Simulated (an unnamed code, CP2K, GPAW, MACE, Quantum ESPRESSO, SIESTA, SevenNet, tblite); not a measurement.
# SIESTA on rock-salt LaS, size series (64 atoms): settings against a plane-wave reference

How near does SIESTA come to plane waves for rock-salt LaS, size series (64 atoms)?

Method: the method is named at each step, in SIESTA 5.4.2.

### 1. The starting structure

The cell holds 64 atoms: 32 La and 32 S. Cell: a = 11.708 Å, b = 11.708 Å, c = 11.708 Å, α = 90.0°, β = 90.0°, γ = 90.0°. It derives from LaS (rock-salt), repeated 2×2×2. Rock-salt LaS (a = 5.854 Å), 2 x 2 x 2 conventional cells; every coordinate displaced by a Gaussian of 0.03 Å. Then every atom was moved at random, 0.05 Å r.m.s. a Cartesian component.

The yardstick, on the same geometry:

```
method                 : Kohn-Sham DFT, PBE, SSSP efficiency 1.3.0 pseudopotentials, plane waves (Quantum ESPRESSO 7.5); sssp-pbe-1.3.0-efficiency, cutoffs 60/480 Ry, Γ point
r.m.s. force component : 0.4581 eV/Å
longest force          : 1.866 eV/Å
pressure               : 3.432 GPa
time                   : 26 min on 4 MPI ranks of Arm Neoverse N1, shared host
CPU time               : 1.8 h
```

### 2. PBE, DZP, shift 0.01 Ry, mesh 300 Ry

Method: Kohn-Sham DFT, PBE, PseudoDojo 0.4.1 norm-conserving pseudopotentials (converted to PSML), numerical atomic orbitals (DZP), diagonalisation.

The .psml files are PseudoDojo norm-conserving potentials that we converted to this format, checked against plane waves on the same files for H, C, O, Si, Ge and Ca alone.

Input file input.fdf:

```
SystemLabel cell
NumberOfAtoms 64
NumberOfSpecies 2
%block ChemicalSpeciesLabel
  1 57 La
  2 16 S
%endblock ChemicalSpeciesLabel
LatticeConstant 1.0 Ang
%block LatticeVectors
  11.70800 0.00000 0.00000
  0.00000 11.70800 0.00000
  0.00000 0.00000 11.70800
%endblock LatticeVectors
PAO.BasisSize DZP
PAO.EnergyShift 0.01 Ry
XC.Functional GGA
XC.Authors PBE
MeshCutoff 300 Ry
%block kgrid_Monkhorst_Pack
  1 0 0 0.0
  0 1 0 0.0
  0 0 1 0.0
%endblock kgrid_Monkhorst_Pack
SolutionMethod diagon
OccupationFunction FD
ElectronicTemperature 580 K
SCF.Mixer.Method Pulay
SCF.Mixer.Weight 0.05
SCF.Mixer.History 8
SCF.Mix Hamiltonian
MaxSCFIterations 300
SCF.DM.Tolerance 1e-04
SCF.H.Tolerance 1.0e-3 eV
WriteForces T
Write.HirshfeldPop T
Write.VoronoiPop T
Write.DM F
Write.H F
XML.Write F
AtomicCoordinatesFormat Fractional
%block AtomicCoordinatesAndAtomicSpecies
  0.00205 0.00199 0.00234 1
  0.24187 0.00433 0.99998 2
  0.00288 0.24901 0.24711 1
  0.25018 0.24054 0.24891 2
  0.25210 0.00598 0.24980 1
  0.00354 0.99572 0.25487 2
  0.25524 0.25029 0.00891 1
  0.00430 0.25888 0.01097 2
  0.00123 0.00430 0.49854 1
  0.24728 0.99629 0.49264 2
  0.99723 0.25350 0.74793 1
  0.23993 0.24825 0.75595 2
  0.25208 0.99797 0.75456 1
  0.00521 0.00234 0.74760 2
  0.24940 0.26242 0.49040 1
  0.99863 0.25813 0.49624 2
  0.99809 0.50050 0.99361 1
  0.25251 0.50127 0.00898 2
  0.00891 0.75067 0.26415 1
  0.24041 0.74892 0.24675 2
  0.25044 0.49690 0.24773 1
  0.00068 0.49778 0.25640 2
  0.25575 0.74916 0.00310 1
  0.99934 0.75395 0.99689 2
  0.98977 0.50224 0.50340 1
  0.25798 0.50638 0.49909 2
  0.99323 0.75605 0.75363 1
  0.25225 0.75231 0.74622 2
  0.24790 0.51105 0.75431 1
  0.00177 0.48575 0.74501 2
  0.24954 0.75378 0.50237 1
  0.00221 0.74969 0.49475 2
  0.49873 0.99196 0.99943 1
  0.74434 0.00351 0.00168 2
  0.49652 0.24750 0.24521 1
  0.74511 0.25254 0.25355 2
  0.75400 0.99626 0.24459 1
  0.49957 0.00292 0.24324 2
  0.75600 0.24521 0.99985 1
  0.49944 0.25469 0.00423 2
  0.50242 0.00071 0.50268 1
  0.75481 0.99820 0.50274 2
  0.50182 0.25136 0.74718 1
  0.75444 0.24824 0.75633 2
  0.75312 0.00100 0.74687 1
  0.49459 0.00636 0.74553 2
  0.75511 0.25342 0.49735 1
  0.51080 0.25355 0.50075 2
  0.50393 0.49826 0.00185 1
  0.75496 0.50853 0.00730 2
  0.50236 0.75404 0.25301 1
  0.74544 0.74464 0.25311 2
  0.75110 0.50631 0.23928 1
  0.50149 0.49692 0.24884 2
  0.74380 0.74493 0.00316 1
  0.49994 0.74788 0.99228 2
[... 4 atom lines left out ...]
  0.75226 0.49519 0.74775 1
  0.50686 0.49751 0.74824 2
  0.75284 0.75540 0.49725 1
  0.49243 0.75381 0.50019 2
%endblock AtomicCoordinatesAndAtomicSpecies
```

Command:

```bash
OMP_NUM_THREADS=1 mpirun -np 2 siesta < input.fdf > output.txt
```

The log of the run:

```text
Version         : 5.4.2
reinit: System Name:
reinit: System Label: cell
initatom: Reading input for the pseudopotentials and atomic orbitals ----------
Species number:   1 Atomic number:   57 Label: La
Species number:   2 Atomic number:   16 Label: S
Ground state valence configuration (from tables):   6s02  6p00  5d01  4f00
Ground state valence configuration (from tables):   3s02  3p04  3d00  4f00
---- Processing specs for species: La
GGA--PBE XC_GGA_X_PBE--XC_GGA_C_PBE pb
Semicore shell(s) with  8 electrons included in the valence for La
---- Processing specs for species: S
GGA--PBE XC_GGA_X_PBE--XC_GGA_C_PBE pb
Semicore shell(s): 5s 5p
Fallback to non-perturbative polarization scheme for La
Please see the manual if this is not desired in principle
S pseudopotential only contains V_ls up to l=2 -- lmxkb reset.
Using PAO.SplitTailNorm
%block ChemicalSpeciesLabel
    1   57 La                      # Species index, atomic number, species label
    2   16 S                       # Species index, atomic number, species label
%endblock ChemicalSpeciesLabel
%block PAO.Basis                 # Define Basis set
La                    5                    # Species label, number of l-shells
 n=5   0   1                         # n, l, Nzeta
   3.782
   1.000
 n=6   0   2                         # n, l, Nzeta
   8.773      6.742
   1.000      1.000
 n=5   1   1                         # n, l, Nzeta
   4.413
   1.000
 n=6   1   1                         # n, l, Nzeta
   8.773
   1.000
 n=5   2   2                         # n, l, Nzeta
   7.224      5.248
   1.000      1.000
S                     2                    # Species label, number of l-shells
 n=3   0   2                         # n, l, Nzeta
   4.449      3.085
   1.000      1.000
 n=3   1   2 P   1                   # n, l, Nzeta, Polarization, NzetaPol
   5.501      3.851
   1.000      1.000
%endblock PAO.Basis
coor:   Atomic-coordinates input format  =     Fractional
siesta: System type = bulk
initatomlists: Number of atoms, orbitals, and projectors:     64  1024  1600
siesta: ******************** Simulation parameters ****************************
Total number of electrons:   544.000000
Total ionic charge:   544.000000
 Kpoints in:            1 . Kpoints trimmed:            1
siesta: k-grid: Number of k-points = 1
siesta: k-points from Monkhorst-Pack grid
siesta: k-cutoff (effective) =     5.854 Ang
siesta: k-point supercell and displacements
siesta: k-grid:     1     0     0      0.000
siesta: k-grid:     0     1     0      0.000
siesta: k-grid:     0     0     1      0.000
                     ====================================
                        Single-point calculation
                     ====================================
outcell: Unit cell vectors (Ang):
       11.708000    0.000000    0.000000
        0.000000   11.708000    0.000000
        0.000000    0.000000   11.708000
outcell: Cell vector modules (Ang)   :   11.708000   11.708000   11.708000
outcell: Cell angles (23,13,12) (deg):     90.0000     90.0000     90.0000
outcell: Cell volume (Ang**3)        :   1604.9006
Gamma-point calculation with multiply-connected orbital pairs
Gamma-point calculation with multiply-connected orbital pairs
Folding of H and S implicitly performed
Folding of H and S implicitly performed
new_DM -- step:     1
Initializing Density Matrix...
Attempting to read DM from file... Failed...
DM filled with atomic data:
InitMesh: MESH = 128 x 128 x 128 = 2097152
InitMesh: Mesh cutoff (required, used) =   300.000   330.336 Ry
stepf: Fermi-Dirac step function
        iscf     Eharris(eV)        E_KS(eV)     FreeEng(eV)     dDmax    Ef(eV) dHmax(eV)
   scf:    1   -40174.802368   -40258.477413   -40259.009906  1.830571 -3.231872  3.384301
   scf:    2   -40262.238502   -40260.415985   -40260.961775  0.019979 -3.233898  2.704987
   scf:    3   -40268.300704   -40264.891988   -40265.468065  0.051891 -3.247454  1.581886
   scf:    4   -40267.643667   -40266.560556   -40267.141019  0.043901 -3.267625  0.853108
   scf:    5   -40266.932202   -40266.773242   -40267.352946  0.016715 -3.278330  0.507509
   scf:    6   -40266.924231   -40266.858005   -40267.433026  0.011977 -3.286264  0.363016
[...]
scf:   15   -40266.977461   -40266.977354   -40267.558160  0.000182 -3.305120  0.002637
   scf:   16   -40266.977537   -40266.977447   -40267.558166  0.000235 -3.304382  0.001085
   scf:   17   -40266.977459   -40266.977453   -40267.558167  0.000028 -3.304304  0.000880
SCF Convergence by DM+H criterion
max |DM_out - DM_in|         :     0.0000283325
max |H_out - H_in|      (eV) :     0.0008798262
SCF cycle converged after 17 iterations
Using DM_out to compute the final energy and forces
siesta: E_KS(eV) =           -40266.9775
siesta: E_KS - E_eggbox =    -40266.9775
siesta: Atomic forces (eV/Ang):
     1   -0.798008    0.236591    0.015087
     2    0.553234   -0.313483   -0.137021
     3   -0.408312   -0.259845    0.637112
     4   -0.060880    1.102083    0.111687
     5   -0.117056   -0.934975   -0.367490
     6    0.136392    0.449805   -0.337479
[...]
62   -0.447903    0.499455    0.558952
    63   -0.021714   -0.190466   -0.023483
    64    0.708371   -0.248380    0.197689
----------------------------------------
   Tot    0.003670   -0.006814   -0.000775
----------------------------------------
   Max    1.632741
   Res    0.516762    sqrt( Sum f_i^2 / 3N )
----------------------------------------
   Max    1.632741    constrained
Stress tensor Voigt[x,y,z,yz,xz,xy] (kbar):      -56.76      -51.48      -54.73        0.35       -0.10       -0.11
(Free)E + p*V (eV/cell)   -40213.1425
Target enthalpy (eV/cell)   -40267.5582
siesta: Program's energy decomposition (eV):
siesta: Ebs     =     -9377.673832
siesta: Eions   =     60936.208422
siesta: Ena     =     15047.010989
siesta: Ekin    =     10484.885003
siesta: Enl     =      4791.758419
siesta: DEna    =       442.620154
siesta: DUscf   =         7.389231
siesta: Ex      =     -9221.049524
siesta: Ec      =      -883.383304
siesta: Exc     =    -10104.432828
siesta: Eharris =    -40266.977459
siesta: Etot    =    -40266.977453
siesta: FreeEng =    -40267.558167
siesta: Final energy (eV):
siesta:  Band Struct. =   -9377.673832
siesta:       Kinetic =   10484.885003
siesta:       Hartree =    3731.838061
siesta:         Exch. =   -9221.049524
siesta:         Corr. =    -883.383304
siesta:   Exch.-corr. =  -10104.432828
siesta:  Ion-electron =  -19192.000855
siesta:       Ion-ion =  -25187.266835
siesta:         Total =  -40266.977453
siesta:         Fermi =      -3.304304
siesta: Stress tensor (static) (eV/Ang**3):
siesta:    -0.035430   -0.000070   -0.000061
siesta:    -0.000070   -0.032129    0.000216
siesta:    -0.000061    0.000216   -0.034159
siesta: Cell volume =       1604.900607 Ang**3
siesta: Pressure (static):
siesta:                Solid            Molecule  Units
siesta:           0.00036928          0.00016229  Ry/Bohr**3
siesta:           0.03390595          0.01490119  eV/Ang**3
siesta:          54.32332783         23.87433357  kBar
    Orbital volume contribution        =          70.072243 eV
    (Free)E + p_basis*V_orbitals       =      -40197.485924 eV
    (Free)Eharris+ p_basis*V_orbitals  =      -40197.485930 eV
Hirshfeld Atomic Populations:
Atom #   charge [q] valence [e]  Species
     1     0.164330   10.835670  La
     2    -0.150824    6.150824  S
     3     0.145644   10.854356  La
     4    -0.158789    6.158789  S
     5     0.144843   10.855157  La
     6    -0.152188    6.152188  S
     7     0.146792   10.853208  La
     8    -0.154068    6.154068  S
     9     0.151157   10.848843  La
    10    -0.149658    6.149658  S
    11     0.148160   10.851840  La
    12    -0.151501    6.151501  S
[...]
--------------------
 Total    -0.000028
Voronoi Atomic Populations:
Atom #   charge [q] valence [e]  Species
[...]
59     0.203942   10.796058  La
    60    -0.213011    6.213011  S
    61     0.194412   10.805588  La
    62    -0.216858    6.216858  S
    63     0.208365   10.791635  La
    64    -0.210080    6.210080  S
--------------------
 Total    -0.000029
```

Banners, paths, timers and routine set-up lines are dropped from the logs unmarked, and long logs keep their key lines alone; longer cuts are marked.

Numbers from this run, and their distance from the reference:

```yaml
r_m_s_force_component: 0.5168 eV/Å
r_m_s_difference_of_force_components: 113.2 meV/Å
longest_difference_of_force_vectors: 335 meV/Å
force_difference_over_r_m_s_force: 24.7 %
slope_of_forces_against_the_reference_s: 1.106
correlation_of_force_components: 0.9802
pressure: 5.432 GPa
pressure_difference: 2.001 GPa
```

Length of the force difference by element (eV/Å):

```csv
element,atoms,mean,most
La,32,0.21,0.34
S,32,0.15,0.33
```

A closer look about La39, picked at random: 9 atoms, nearest first, numbered in the order of the input, with positions taken from that point.

```csv
atom,x,y,z,distance (Å),bonds,Hirshfeld charge (e),Fx,Fy,Fz (eV/Å)
La39,0.00,0.00,0.00,0.00,6,0.15,-0.03,0.75,0.39
S34,-0.14,-2.83,0.02,2.83,6,-0.16,0.16,-0.38,-0.47
S44,-0.02,0.04,-2.85,2.85,6,-0.16,-0.89,0.00,-0.47
S8,2.91,0.16,0.13,2.91,6,-0.15,0.14,-0.55,-1.14
S36,-0.13,0.09,2.97,2.97,6,-0.15,0.41,-0.13,-0.48
S40,-3.00,0.11,0.05,3.01,6,-0.15,0.58,-0.77,-0.71
S50,-0.01,3.08,0.09,3.08,6,-0.15,-0.20,-1.02,-1.63
La1,2.88,-2.85,0.03,4.05,6,0.16,-0.80,0.24,0.02
La11,2.82,0.10,-2.95,4.08,6,0.15,-0.32,-0.75,0.17
```

Forces lie 25 % from the reference's.

### 3. Outcome

```
force difference from the reference : SIESTA PBE, DZP, shift 0.01 Ry, mesh 300 Ry, 25 %
```

What this shows: The PBE run in local orbitals differs by 25 % (SIESTA PBE, DZP, shift 0.01 Ry, mesh 300 Ry); basis, grid and potentials can all enter. SIESTA PBE, DZP, shift 0.01 Ry, mesh 300 Ry stiffens the forces by a factor of 1.11 while following their directions (correlation 0.980). In pressure, SIESTA PBE, DZP, shift 0.01 Ry, mesh 300 Ry misses by +2.0 GPa, at the same functional. The reference's pressure holds the uncorrected Pulay stress of its 60 Ry basis, so small pressure differences, and their order, may be the reference's own error. The reference's pressure of 3.4 GPa belongs to a cell and atoms that aren't relaxed at this level. The electronic-structure runs sample only Γ, in a cell whose shortest periodic width is 12 Å, which is coarse for a cell with partly filled levels. Spin–orbit coupling is left out, which matters for the levels of the heavy elements.

[Also dropped from logs without a mark: logging warnings of Python, and SIESTA's first energy breakdown and zero terms.]

[Logs are printed without paths, hosts, clocks, repeated set-up lines and the standing remarks that a program may print on its own settings, such as how far it seeks lower states.]

[Hosts, paths, dates, database ids (printed as entryN), source tags and the programs' standing remarks are cut or masked in the printed files.]

[In the cut log the line «Semicore shell(s)» belongs to another species than the heading above it.]
